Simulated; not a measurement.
# Si_Ga in LiGaSi2O6 (C2/c): charge-transition levels and formation energies

Wanted: the transition levels of a antisite in LiGaSi2O6 (C2/c), from a cell of 80 host atoms with 1 Ga taken out and 1 Si put in.

Main program and level: unnamed code; place-levels on PBEsol runs: charge-transition levels and formation energies with image-charge correction and potential alignment at the atomic sites; PAW set soft_1.

### Step 1. The structure

The cell holds 80 atoms: 8 Li, 7 Ga, 17 Si and 48 O. Its edges and angles: a = 10.100 Å, b = 9.196 Å, c = 12.877 Å, α = 51.2°, β = 64.3°, γ = 83.6°. It derives from LiGaSi2O6 (space group C2/c). Nearest the centre at fractional (0.667, 0.568, 0.433): Si15 at 0.00 Å, O63 at 1.90 Å, O60 at 1.91 Å, O40 at 1.99 Å, O35 at 2.00 Å, O43 at 2.10 Å, O45 at 2.11 Å, Li4 at 2.96 Å.

Known beforehand: the electronic dielectric constant, (3.13, 3.12, 3.16), and the static one, principal values (7.80, 10.32, 10.46), computed on the host (DFPT, PBEsol).

The cell's shortest repeat is 9.2 Å. The defect is built on the structure that the defect-free cell relaxes to from random displacements, which lies below the symmetric one at these k-points.

### Step 2. The runs of each charge state

A transition level is the Fermi level at which two charge states cost the same, so each charge needs its own total energy, at its own relaxed structure.

Each atom starts 0.05 Å or so off its site in a random direction. Forces are taken at one point at (¼, ¼, ¼). The cell holds 1 electron fewer than the neutral one, with a uniform background that keeps it neutral on the whole.

The sampling was tested on the host first: at the k-points planned (1x1x1 shifted 0.25 0.25 0.25) its energy lies 0.000 eV an atom from the dense-mesh value, under the bound of 0.02 eV set for this test; that bounds the host's error, not the defect's.

One state's input; the others differ in charge, spin, start and seed, and in occupations where the table says so.

The input, qp1.relax/input.yaml:

```yaml
crystal:
  lattice:
    - [-1.81695052, 8.60503561, 4.96531023]
    - [7.76223979, 0.0, 4.93058362]
    - [9.57919031, 8.60503561, -0.03472661]
  atoms:
    - { symbol: Li, position: [-0.00330459, 0.73776213, 0.25988092] }
    - { symbol: Li, position: [0.01004407, 0.75535164, 0.74652296] }
[... 1 atom line left out ...]
    - { symbol: Li, position: [0.49670719, 0.23774875, 0.75987299] }
[... 2 atom lines left out ...]
    - { symbol: Li, position: [0.48994564, 0.74464302, 0.25351464] }
[... 2 atom lines left out ...]
    - { symbol: Ga, position: [0.31728274, 0.41749391, 0.58284551] }
    - { symbol: Ga, position: [0.81728994, 0.91749613, 0.08283863] }
[... 3 atom lines left out ...]
    - { symbol: Si, position: [0.66724775, 0.56765978, 0.43261443] }
[... 3 atom lines left out ...]
    - { symbol: Si, position: [0.7697661, -0.02127764, 0.32012298] }
[... 4 atom lines left out ...]
    - { symbol: Si, position: [0.55827832, 0.16989761, 0.53213154] }
[... 2 atom lines left out ...]
    - { symbol: Si, position: [0.71779277, 0.51035857, 0.19173649] }
    - { symbol: Si, position: [0.73023631, 0.52128001, 0.67986698] }
    - { symbol: Si, position: [0.42982879, 0.81864407, 0.48023544] }
[... 1 atom line left out ...]
    - { symbol: Si, position: [0.94173203, 0.33010257, 0.46786754] }
[... 3 atom lines left out ...]
    - { symbol: O, position: [0.79956526, 0.83018747, 0.28422226] }
[... 4 atom lines left out ...]
    - { symbol: O, position: [0.51921597, 0.3226312, 0.56324679] }
[... 2 atom lines left out ...]
    - { symbol: O, position: [0.68652277, 0.65491899, 0.23102783] }
[... 1 atom line left out ...]
    - { symbol: O, position: [0.46558253, 0.6640035, 0.4504758] }
[... 14 atom lines left out ...]
    - { symbol: O, position: [0.63088292, 0.51415408, 0.6131003] }
[... 2 atom lines left out ...]
    - { symbol: O, position: [0.84233852, 0.47032415, 0.3946643] }
[... 3 atom lines left out ...]
    - { symbol: O, position: [0.59020637, 0.91705636, 0.43829086] }
[... 3 atom lines left out ...]
    - { symbol: O, position: [0.63397532, 0.28984183, 0.3504378] }
[... 8 atom lines left out ...]
    - { symbol: O, position: [0.86601406, 0.21016621, 0.64956351] }
  host:
    repeats: [1, 1, 1]
    atoms:
      - { symbol: Li, position: [-0.00330459, 0.73776213, 0.25988092] }
      - { symbol: Li, position: [0.01004407, 0.75535164, 0.74652296] }
      # ... 78 more atoms of the perfect host
total_charge: 1
basis:
  ecutwfc: 420
  xc_grid: 2
hamiltonian:
  xc: pbesol
  pseudopotentials: { kind: paw, paw: { folder: soft_1 }, xc_functional: pbe }
kpoints:
  mp_grid: { grid: [1, 1, 1], shift: [0.25, 0.25, 0.25] }
scf:
  occupations: { method: fixed }
  max_iter: 60
output:
  forces: true
  charged_corrections:
    epsilon: [3.13, 3.12, 3.16]
    static_epsilon: [[8.12, 0.0, 0.84], [0.0, 10.46, 0.0], [0.84, 0.0, 10.0]]
    defect_position: [0.667248, 0.56766, 0.432614]
relax:
  f_tol: 0.02
  max_steps: 80
  random_displacement: { amplitude: 0.05, seed: 9361 }
checkpoint:
  write: "../qp1.relax.run"
  compress: false
  write_wavefunctions: true
  write_every: 100000
```

On the command line:

```bash
> dft run input.yaml --threads 4 --pin off --max-ram 7536MiB --backend cpu --events-out ev --progress --plain --runs-dir out
```

Defect states can disperse in a cell of this size, so the energy is taken again at a 2×2×2 shifted mesh, on the relaxed structure.

The run of this state that the levels use, under PBEsol:

The input, qp1.point/input.yaml:

```yaml
crystal:
  checkpoint: "../qp1.relax.run"
  host: checkpoint
total_charge: 1
basis:
  ecutwfc: 420
  xc_grid: 2
hamiltonian:
  xc: pbesol
  pseudopotentials: { kind: paw, paw: { folder: soft_1 }, xc_functional: pbe }
kpoints:
  mp_grid: { grid: [2, 2, 2], shift: [0.5, 0.5, 0.5] }
scf:
  occupations: { method: fermi_dirac, width: 0.01 }
  max_iter: 60
output:
  forces: true
  eigenvalues: true
  charged_corrections:
    epsilon: [3.13, 3.12, 3.16]
    static_epsilon: [[8.12, 0.0, 0.84], [0.0, 10.46, 0.0], [0.84, 0.0, 10.0]]
    defect_position: [0.667248, 0.56766, 0.432614]
  eigenstates: { localisation: true }
  populations: true
  band_densities: [{ bands: [v1, v1] }, { bands: [c1, c1] }]
  write_density: true
  write_potential: true
  volumetric_format: npy
checkpoint:
  read: "../qp1.relax.run"
  write: "../qp1.point.run"
  compress: false
  write_wavefunctions: false
  write_every: 100000
```

Relaxations under PBEsol at one point at (¼, ¼, ¼); times on 4 threads of Arm Neoverse V1, shared host:

| charge | moment (μB) | occupations | outcome | steps | largest displacement against the far atoms (Å) | time |
| --- | --- | --- | --- | --- | --- | --- |
| 0 | 1 | fixed | converged | 10 | 0.19 | 4.1 min |
| +1 | 0 | fixed | converged | 8 | 0.21 | 1.7 min |

Single points under PBEsol at a 2×2×2 shifted mesh; times on 4 threads of Arm Neoverse V1, shared host:

| charge | moment (μB) | occupations | outcome | time |
| --- | --- | --- | --- | --- |
| 0 | 1 | fermi-dirac | converged | 3.7 min |
| +1 | 0 | fermi-dirac | converged | 82 s |

Distances (Å) from Si15 to the nearest atoms after relaxation with PBEsol:

| charge | moment (μB) | 1. | 2. | 3. | 4. | 5. | 6. |
| --- | --- | --- | --- | --- | --- | --- | --- |
| 0 | 1 | O 1.75 | O 1.75 | O 1.82 | O 1.83 | O 1.92 | O 1.94 |
| +1 | 0 | O 1.74 | O 1.74 | O 1.82 | O 1.83 | O 1.93 | O 1.95 |

### Step 3. Levels against the band edges, PBEsol

A charged cell interacts with its images and the background, and its potential has another zero than the host's. place-levels removes the first by a point-charge model, screened by the static dielectric constant since the ions have relaxed around the charge, and the second by comparing potentials at atoms far from the defect.

The host is a run of the defect-free crystal in the same cutoffs, grids and k-points, so that basis and sampling errors cancel in part in the differences. Its band edges are searched through the zone by a band path, so the gap is smaller than, or equal to, that on the mesh. Chemical potentials are energies per atom of Ga (alpha-Ga (Cmce)) and Si (diamond), run with the same functional and cutoff.

The input, levels.point.yaml:

```yaml
host:
  run: host.point.run
states: [q0_M1.point.run, qp1.point.run]
geometry_from:
  q0_M1.point.run: q0_M1.relax.run
  qp1.point.run: qp1.relax.run
  host.point.run: host.relax.run
chemical_potentials:
  Ga:
    energy: -3743.205341
    dataset: <sha256 of the dataset>
  Si:
    energy: -621.49341
    dataset: <sha256 of the dataset>
epsilon: [3.13, 3.12, 3.16]
static_epsilon:
  - [8.12, 0.0, 0.84]
  - [0.0, 10.46, 0.0]
  - [0.84, 0.0, 10.0]
vertical:
  - { from: qp1.point.run, to: qp1.point_neutral.run }
```

On the command line:

```bash
> dft place-levels levels.point.yaml -- --threads 4 --pin off --max-ram 7536MiB
```

Numbers of over 12 decimals in the logs are rounded to 6 here.

Output:

```text
[... repeated set-up lines and file paths are left out, and long positions are rounded to six places ...]
(+1/0) 4.542 eV above the valence edge (+4.867 eV without the band-filling correction), in the conduction band
formation energy of charge +1: -3.765 eV with the Fermi level at the valence edge
formation energy of charge 0: +0.777 eV with the Fermi level at the valence edge
vertical +1 to 0: no energy, since no alignment is typed
  the change from vertical[0].from (qp1.point.run) to vertical[0].to (qp1.point_neutral.run): by its potential at epsilon [3.13, 3.12, 3.16] it stands at 0.215 0.091 0.986, with an rms radius of about 6.0 Å (3.7 3.3 3.4 Å across the planes of the cell's [...]
  edges by pbesol, gap 4.489 eV; the host is sampled to repeats of 20.20 Å
  the defect's cells are sampled to repeats of 20.20 Å, like sampling
  charge +1: -65402.7134 eV with its correction of +0.148 eV, at epsilon [[8.12, 0, 0.84], [0, 10.46, 0], [0.84, 0, 10]], aligned at sites: -0.0848 eV, mean over 41 atomic sites at or beyond 4.60 Å from the defect at [0.6672, 0.5677, 0.4326], with +0.000000 [...]
  charge 0: +0.000 eV for its dipole among its images, +0.000 omitted
  of states[1] (qp1.point.run): it parts from the run at its places by a charge that spreads by about 3.3 Å along one vector (1.2 Å or more is wide), by its potential at epsilon [3.13, 3.12, 3.16], taken for that of held ions (one typed too small widens it), [...]
  of states[0] (q0_M1.point.run): a band-filling correction moves a carrier to the host's band edge, which changes its energy by -0.326 eV; its displacements don't fall off away from the defect: farther atoms stand 0.025 Å off the host's places. [...]
  of vertical[0].from (qp1.point.run): its displacements don't fall off away from the defect: farther atoms stand 0.03 Å off the host's places. [...]
  of vertical[0].to (qp1.point_neutral.run): its displacements don't fall off away from the defect: farther atoms stand 0.03 Å off the host's places. [...]
```

It took 0.25 s on 4 threads of Arm Neoverse V1, shared host.

Levels between the charges placed, in eV above the valence top:

|  | gap (eV) | (+1/0) |
| --- | --- | --- |
| PBEsol | 4.49 | 4.54 |

Corrections by state:

| charge | moment (μB) | image terms and alignment (eV) | band filling (eV) | ε used | over the lowest of its charge, as the program ranks them, band filling apart (eV) |
| --- | --- | --- | --- | --- | --- |
| +1 | 0.0 | 0.148 | - | principal values (7.80, 10.32, 10.46) | 0.000 |
| 0 | 1.0 | 0.000 | -0.326 | - | 0.000 |

The charged structures listed were also run neutral, and place-levels reads from each pair, by the potential or the spins, how wide the charge is by which they differ; that can be the carrier of either run.

| charge | rms radius (Å) | spread where it is widest against the cell (Å) | wide from (Å) | reading |
| --- | --- | --- | --- | --- |
| +1 | 6.0 | 3.33 | 1.21 | wide |

The neutral runs of these pairs need not share the spin of the lowest neutral state, and very wide values only mean spread over the cell.

From the program's caveats on the states, each cut to its opening words:

- charge +1: it parts from the run at its places by a charge that spreads by about 3.3 Å along one vector (1.2 Å or more is wide), by its potential at epsilon [3.13, 3.12, [...]
- charge +1: its displacements don't fall off away from the defect: farther atoms stand 0.03 Å off the host's places
- charge 0 (1 μB): a band-filling correction moves a carrier to the host's band edge, which changes its energy by -0.326 eV
- charge 0 (1 μB): its displacements don't fall off away from the defect: farther atoms stand 0.025 Å off the host's places
- charge 0 (1 μB): its moments are held at its close (magnetization.spin_locking), by a field of 0.242 eV a Bohr magneton, and its energy and levels are of the state that this [...]

Formation energies (eV), elemental references (Δμ(Ga) = 0.00 eV, Δμ(Si) = 0.00 eV):

| charge | Fermi level at the valence top | at the conduction bottom |
| --- | --- | --- |
| +1 | -3.77 | 0.72 |
| 0 | 0.78 | 0.78 |

### Step 4. The same at the relaxations' own k-points

The relaxations' own energies give the levels at their sampling, for comparison.

The input, levels.relax_mesh.yaml:

```yaml
host:
  run: host.relax.run
states: [q0_M1.relax.run, qp1.relax.run]
chemical_potentials:
  Ga:
    energy: -3743.205341
    dataset: <sha256 of the dataset>
  Si:
    energy: -621.49341
    dataset: <sha256 of the dataset>
```

On the command line:

```bash
> dft place-levels levels.relax_mesh.yaml -- --threads 4 --pin off --max-ram 7536MiB
```

Output:

```text
[...]
formation energy of charge +1: -3.763 eV with the Fermi level at the valence edge
formation energy of charge 0: +0.786 eV with the Fermi level at the valence edge
  edges by pbesol, gap 4.489 eV; the host is sampled to repeats of 10.10 Å
[... the lines on each state left out ...]
```

Run time: 0.1 s. Hardware: 4 threads.

Levels between neighbouring charges, in eV above the valence top:

|  | gap (eV) | (+1/0) |
| --- | --- | --- |
| one point at (¼, ¼, ¼) | 4.49 | 4.55 |
| a 2×2×2 shifted mesh | 4.49 | 4.54 |

Going from one point at (¼, ¼, ¼) to a 2×2×2 shifted mesh moves formation energies against the elements by up to 0.01 eV; band-filling terms, which differ between samplings, are in these energies.

### Step 5. Results

| Item | Value |
| --- | --- |
| gap of the host | 4.49 eV (PBEsol) |
| level (plus 1/0) | 4.54 eV above the valence top, past the conduction bottom (4.87 eV above the valence top without the band-filling term) |
| lowest of the charges placed, just above the valence top (0.02 eV) | +1 |
| lowest of the charges placed, just below the conduction bottom (0.02 eV) | +1 |
| lowest formation energy at mid-gap of the charges run, elemental references | -1.52 eV |

What this shows: Of the charges placed (0 and +1), +1 is the lowest from 0.02 eV above the valence top to 0.02 eV below the conduction bottom, a gap of 4.49 eV. Charges above +1 and below 0 were not placed, so these runs say nothing of levels that involve them. States placed: +1 at 0 μB; 0 at 1 μB. Other spin states or structures, where not listed, weren't placed. The program finds carriers beyond a band edge of the host and adds a band-filling term at charge 0 (-0.33 eV); steps to such a charge show no bound level, and a defect level inside a band would be read the same way. Going from one point at (¼, ¼, ¼) to a 2×2×2 shifted mesh moves formation energies against the elements by up to 0.01 eV; band-filling terms, which differ between samplings, are in these energies. Keep in mind: PBEsol makes the gap too small and tends to spread out bound carriers; where a gas molecule sets a chemical potential or the host's formation energy, its binding is uncorrected.

[Logs are printed without paths, hosts, clocks, repeated set-up lines and the standing remarks that a program may print on its own settings, such as how far it seeks lower states.]

[Hosts, paths, dates, database ids (printed as entryN), source tags and the programs' standing remarks are cut or masked in the printed files.]

[Where a table of states has a column of steps, it counts the stored structures, which are thinned; the runs took as many ionic steps or more.]

[A defect's name tells the site on which it was built; relaxed atoms can leave that site.]

[For some hosts the program warned that the k-mesh of the response run may be too coarse for force constants and the static dielectric constant; such warnings are not shown here.]
